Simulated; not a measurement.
# Charge state +1 of Mg_i (void) in BP (F-43m), part 2 of 2

Wanted: the geometry of Mg_i (void) at charge +1 in BP (F-43m), and the states that it brings. We take a cell of 54 host atoms with 1 Mg put in.

Plane-wave PAW DFT, r2SCAN; relaxation and single points of a defect supercell at fixed charge in a uniform background.

So far: Starting point; Relaxation, r2SCAN.

## (3) Single point

Level of this step: plane-wave PAW DFT, r2SCAN; single point of a charged defect supercell on the structure relaxed with r2SCAN; PAW set soft_1.

This run also reports how far each state near the gap is spread, and the spin density at the nuclei.

qp1_M1.point/input.yaml

```yaml
crystal:
  checkpoint: "../qp1_M1.relax.run"
  host: checkpoint
total_charge: 1
basis:
  ecutwfc: 500
  xc_grid: 2
hamiltonian:
  xc: r2scan
  pseudopotentials: { kind: paw, paw: { folder: soft_1 } }
kpoints:
  mp_grid: { grid: [2, 2, 2], shift: [0.5, 0.5, 0.5] }
magnetization:
  spin_polarized: true
  initial_magnetization: 1
  spin_locking: { lock_magnetization: hard }
scf:
  occupations: { method: fixed }
  max_iter: 100
output:
  forces: true
  eigenvalues: true
  charged_corrections:
    epsilon: 9.31
    static_epsilon: 9.42
    defect_position: [0.75, 0.083333, 0.75]
  eigenstates: { localisation: true }
  populations: true
  efg: {}
checkpoint:
  read: "../qp1_M1.relax.run"
  write: "../qp1_M1.point.run"
  compress: false
  write_wavefunctions: false
  write_every: 100000
```

Started as:

```console
$ dft run input.yaml --threads 4 --pin off --max-ram 7536MiB --backend cpu --events-out ev --progress --plain --runs-dir out
```

Numbers of over 12 decimals in the logs are rounded to 6 here.

What it wrote:

```text
[...]
crystal.checkpoint: the structure is that of <dir>, a `relax` run, at its step 7: its result, under r2scan at a charge of 1 e; 55 atoms read, 0 with a starting moment; crystal.structure_sha256 for this input is
[...]
Crystal: 55 atoms, lattice volume = 630.129 Å³
Basis set: ecut = 500 eV, 16049 PW (Γ), exchange–correlation on 144×144×144 points (8 copies of the dense FFT grid, shifted against one another)
Bands: 168, of which v1, the nominal top of the filled ones, is band 113 counted from 1 (112 counted from 0)
Symmetry: 1 space group operations
[...]
k-points: 4 of 8 (time reversal used)
[...]
Stability of the state it starts from, as read at its close in the collinear treatment: not read, because the mixer in use, unlike msr1, does not test its closes by its own steps (another_mixer); its run was given moments
Starting moments: Σ|m| = 1 μB on 55 of 55 sites; this step starts from the density that it was given
[...]
SCF iter   1: F=—  HF=-26681.850128 eV  |F-HF|=—  |Δ(HF+E_count)|=         —  Δρ=2.52e-7 (↑2.52e-7 ↓2.36e-7)  dr2=1.52e-9  dr2_τ=5.25e-12  dr2_m=2.20e-11  M=1.000 μB ∫|m|=1.015 μB  β_m=1.20  ethr=2.15e-12  ⟨swp⟩=3.6  Hψ=3175  notcnv=0
[...]
SCF iter   2: F=-26681.850128 eV  HF=-26681.850128 eV  |F-HF|=2.47e-10  |Δ(HF+E_count)|=  3.42e-10  Δρ=1.96e-7 (↑1.96e-7 ↓1.84e-7)  dr2=1.05e-9  dr2_τ=3.11e-12  dr2_m=1.81e-12  M=1.000 μB ∫|m|=1.015 μB  ethr=1.00e-12  ⟨swp⟩=1.8  Hψ=1494  notcnv=0
SCF 1 converged in 2 iterations: F = -26681.850128 eV  dr2 = 1.05e-9
[...]
this state was not tested for a lower state beside it, because the mixer in use, unlike msr1, does not test its closes by its own steps (another_mixer; see scf.mixing.algorithm and scf.lower_state_search)
SCF converged after 2 iterations
Magnetization: 1.0000 μB (113.0000 up, 112.0000 down)
Absolute magnetization: 1.0168 μB (∫|ρ↑−ρ↓|, with the PAW one-centre terms)
[...]
Per-site moments (μB) at R_I (Å): [(0.00503035, 0.798754), (0.00424036, 0.804620), (0.00571919, 0.797618), [... 52 left out ...]
Free energy (F): -26681.850128 eV
[...]
Internal energy: -26681.850128 eV  (E = F + TS)
E sigma→0 (E₀):  -26681.850128 eV
Fermi energy:    11.070172 (↑ 11.070172, ↓ 9.215202) eV
[...]
--- Forces (eV/Å), atoms counted from 1 ---
  atom   1  B      0.00015709     0.00017388     0.00013589
  atom   2  P     -0.00014931    -0.00057795     0.00038625
  [... 2 atoms left out ...]
  atom   5  B      0.00106691     0.00108894    -0.00269739
  [... 16 atoms left out ...]
  atom  22  P     -0.00008331     0.00005725    -0.00036840
  [... 1 atom left out ...]
  atom  24  P      0.00023825     0.00023481    -0.00010787
  [... 11 atoms left out ...]
  atom  36  P      0.00037688     0.00067880    -0.00120062
  atom  37  B      0.00069367    -0.00223033     0.00118918
  [... 2 atoms left out ...]
  atom  40  P      0.00091776    -0.00086904     0.00057360
  atom  41  B     -0.00018548    -0.00004567     0.00267499
  [... 5 atoms left out ...]
  atom  47  B     -0.00014443    -0.00034174    -0.00139739
  [... 4 atoms left out ...]
  atom  52  P     -0.00115599    -0.00060681     0.00017520
  [... 2 atoms left out ...]
  atom  55  Mg     0.00121169    -0.00020597    -0.00106676
  max |Σ_I F_I| component: 1.68e-3 eV/Å
--- PAW observables at the nuclei: V_zz in 10²¹ V/m², potentials from the cell's mean, atoms counted from 1 ---
  [... 8 lines on atoms farther from the defect left out ...]
  atom   5  B  V_zz =    -0.945193   η = 0.0854   by run symmetry: allowed
            electrostatic potential = -325.547409 V   contact ρ = 485.401593 e/Å³   contact ρ_s (e/Å³): all electrons +0.202224, valence +0.190059
  [... 32 lines on atoms farther from the defect left out ...]
  atom  22  P  V_zz =    +3.944605   η = 0.8825   by run symmetry: allowed
[...]
atom  24  P  V_zz =    +3.764841   η = 0.8753   by run symmetry: allowed
[...]
atom  36  P  V_zz =    +3.942434   η = 0.8833   by run symmetry: allowed
[...]
atom  37  B  V_zz =    -0.944223   η = 0.0869   by run symmetry: allowed
[...]
atom  40  P  V_zz =    +3.756905   η = 0.8784   by run symmetry: allowed
[...]
atom  41  B  V_zz =    -0.877790   η = 0.0011   by run symmetry: allowed
[...]
atom  47  B  V_zz =    -0.944983   η = 0.0846   by run symmetry: allowed
[...]
atom  52  P  V_zz =    +3.945407   η = 0.8821   by run symmetry: allowed
[...]
atom  55  Mg V_zz =    +0.065052   η = 0.0592   by run symmetry: allowed
[...]
--- Charged-cell corrections in eV (Makov–Payne, q = +1.000 e, ε = 9.310 of the electrons, 9.420 with the ions) ---
[...]
E_corr1          = +0.260537  (monopole, q²α_M/2εL)
  F Makov-Payne    = n/a  (the rows are of the electrons' constant alone; dft place-levels tells what screens the charge)
[...]
--- Band table (eV; the first three rows and the last of 8) ---
[...]
[... further k-points left out ...]
--- Löwdin populations: 55 sites ---
  site symbol       q [e]    m [muB]
     0      B      3.6394     0.0149
     1      P      4.2768     0.0131
  [... 2 atoms left out ...]
     4      B      3.7219     0.0293
  [... 16 atoms left out ...]
    21      P      4.3979     0.0239
  [... 1 atom left out ...]
    23      P      4.3983     0.0263
  [... 11 atoms left out ...]
    35      P      4.3977     0.0238
    36      B      3.7217     0.0291
  [... 2 atoms left out ...]
    39      P      4.3980     0.0264
    40      B      3.7198     0.0216
  [... 5 atoms left out ...]
    46      B      3.7219     0.0293
  [... 4 atoms left out ...]
    51      P      4.3980     0.0239
  [... 2 atoms left out ...]
    54     Mg      8.3033     0.0028
  spilling = 0.008971 (of n_electrons = 225.000000)
```

It took 55 s on 4 threads of Arm Neoverse V1, shared host; peak memory 3 GiB.

States next to the filling edge at the first k-point, on the run's own zero (eigenstates.tsv). The participation number counts the atoms that a state is spread over, of 55; bands count from 0.

| spin | band | energy (eV) | occupation | participation | largest share on | share |
| --- | --- | --- | --- | --- | --- | --- |
| down | 106 | 7.954 | 1.00 | 46.7 | P4 | 0.03 |
| down | 107 | 8.262 | 1.00 | 53.5 | B33 | 0.03 |
| down | 108 | 8.263 | 1.00 | 53.5 | B33 | 0.03 |
| down | 109 | 8.460 | 1.00 | 52.2 | B33 | 0.03 |
| down | 110 | 9.215 | 1.00 | 53.0 | B31 | 0.03 |
| down | 111 | 9.215 | 1.00 | 53.0 | B27 | 0.03 |
| down | 112 | 11.146 | 0.00 | 50.0 | P40 | 0.03 |
| down | 113 | 11.161 | 0.00 | 50.3 | P24 | 0.03 |
| down | 114 | 11.201 | 0.00 | 48.6 | B41 | 0.04 |
| down | 115 | 11.485 | 0.00 | 44.0 | B37 | 0.04 |
| down | 116 | 11.501 | 0.00 | 45.2 | B5 | 0.04 |
| up | 107 | 8.249 | 1.00 | 53.4 | B33 | 0.03 |
| up | 108 | 8.250 | 1.00 | 53.4 | B33 | 0.03 |
| up | 109 | 8.436 | 1.00 | 52.1 | B33 | 0.03 |
| up | 110 | 9.201 | 1.00 | 53.0 | B15 | 0.03 |
| up | 111 | 9.201 | 1.00 | 53.0 | B31 | 0.03 |
| up | 112 | 11.070 | 1.00 | 49.2 | P40 | 0.04 |
| up | 113 | 11.107 | 0.00 | 49.4 | P24 | 0.04 |
| up | 114 | 11.148 | 0.00 | 47.7 | B41 | 0.04 |
| up | 115 | 11.414 | 0.00 | 43.6 | B5 | 0.04 |
| up | 116 | 11.449 | 0.00 | 44.7 | B37 | 0.04 |
| up | 117 | 11.547 | 0.00 | 48.8 | B41 | 0.04 |

Under r2SCAN at the first k-point of a 2×2×2 shifted mesh, the highest filled state is spin up, spread over 49 of 55 atoms, and the lowest empty one, 0.04 eV above it, is spin up, spread over 49 of 55 atoms.

Valence electrons by atom (Löwdin), nearest atoms first, with the excess over far atoms of the same element, which can also hold differences between inequivalent host sites (the log counts sites from 0):

| atom | distance from the centre (Å) | electrons | excess |
| --- | --- | --- | --- |
| Mg55 | 0.01 | 8.303 | - |
| B41 | 2.07 | 3.720 | 0.085 |
| B47 | 2.07 | 3.722 | 0.087 |
| B5 | 2.08 | 3.722 | 0.087 |
| B37 | 2.08 | 3.722 | 0.087 |
| P22 | 2.38 | 4.398 | 0.125 |
| P40 | 2.38 | 4.398 | 0.125 |
| P52 | 2.38 | 4.398 | 0.125 |

The atoms' spheres hold 0.27 of the 1 μB, none over 0.02 μB.

Isotropic hyperfine couplings from the contact spin densities (Fermi contact term with core polarisation, no dipolar part), the largest:

| atom | isotope | distance from the centre (Å) | contact spin density (e/Å³) | A (MHz) |
| --- | --- | --- | --- | --- |
| B47 | 11B | 2.07 | 0.203 | 43.1 |
| B5 | 11B | 2.08 | 0.202 | 43.0 |
| B37 | 11B | 2.08 | 0.199 | 42.3 |
| P50 | 31P | 5.07 | 0.154 | 41.3 |
| P4 | 31P | 5.07 | 0.153 | 41.0 |
| P30 | 31P | 5.07 | 0.153 | 41.0 |
| P48 | 31P | 3.94 | 0.146 | 39.2 |
| P6 | 31P | 3.93 | 0.146 | 39.1 |
| P2 | 31P | 5.07 | 0.145 | 39.0 |
| P44 | 31P | 5.07 | 0.145 | 39.0 |

From the caveats of place-levels on the r2SCAN run of this state at a 2×2×2 shifted mesh, each cut to its opening words:

- charge +1 (1 μB): it parts from the run at its places by a charge that spreads by about 2.7 Å along one vector (1.4 Å or more is wide), by its potential at epsilon 9.31, taken [...]
- charge +1 (1 μB): flagged: stability check not made

## (4) What came out

```json
{"charge": "+1", "total moment": "1.00 μB, locked in the input", "energy gained in the first finished relaxation of this state as set up": "3.27 eV, from the start as set up", "largest displacement from the places given at the start": "0.11 Å", "neighbours of Mg55": "B 2.08, B 2.08, B 2.08, B 2.08, P 2.38, P 2.38, P 2.38, P 2.38, P 2.38, P 2.38 Å", "highest filled state at the first k-point": "spin up, spread over 49 of 55 atoms", "lowest empty state at the first k-point": "0.04 eV above it, spin up, spread over 49 of 55 atoms"}
```

What this shows: At charge +1 the cell relaxes by 3.27 eV from its start (a figure that depends in part on that start) in its first finished relaxation; after the last one (r2SCAN) atoms stand up to 0.11 Å from the places given at the start; at the first k-point the highest filled state is spread over 49 of 55 atoms and the lowest empty one lies 0.04 eV above it. place-levels (r2SCAN) holds charge +1 at 1 μB, and puts (+2/+1) at 0.87 eV and (+1/0) at 1.27 eV above the valence top, with a gap of 1.41 eV. The energy fell by 3.272 eV from the randomly displaced start; against the sites as typed, B37 ends farthest off, by 0.11 Å, once the mean shift is taken out. Against a neutral run at the same places, place-levels reads the difference in charge as wide (2.70 Å where it is widest against the cell, wide from 1.36 Å); the carrier so read can be that of either run. Under r2SCAN the spin or a carrier reads as spread out; as far as it is, those hyperfine couplings shrink as the cell grows and aren't those of a centre alone. Keep in mind: r2SCAN makes the gap too small and tends to spread out bound carriers.

[Logs are printed without paths, hosts, clocks, repeated set-up lines and the standing remarks that a program may print on its own settings, such as how far it seeks lower states.]

[Hosts, paths, dates, database ids (printed as entryN), source tags and the programs' standing remarks are cut or masked in the printed files.]

[A defect's name tells the site on which it was built; relaxed atoms can leave that site.]

[For some hosts the program warned that the k-mesh of the response run may be too coarse for force constants and the static dielectric constant; such warnings are not shown here.]
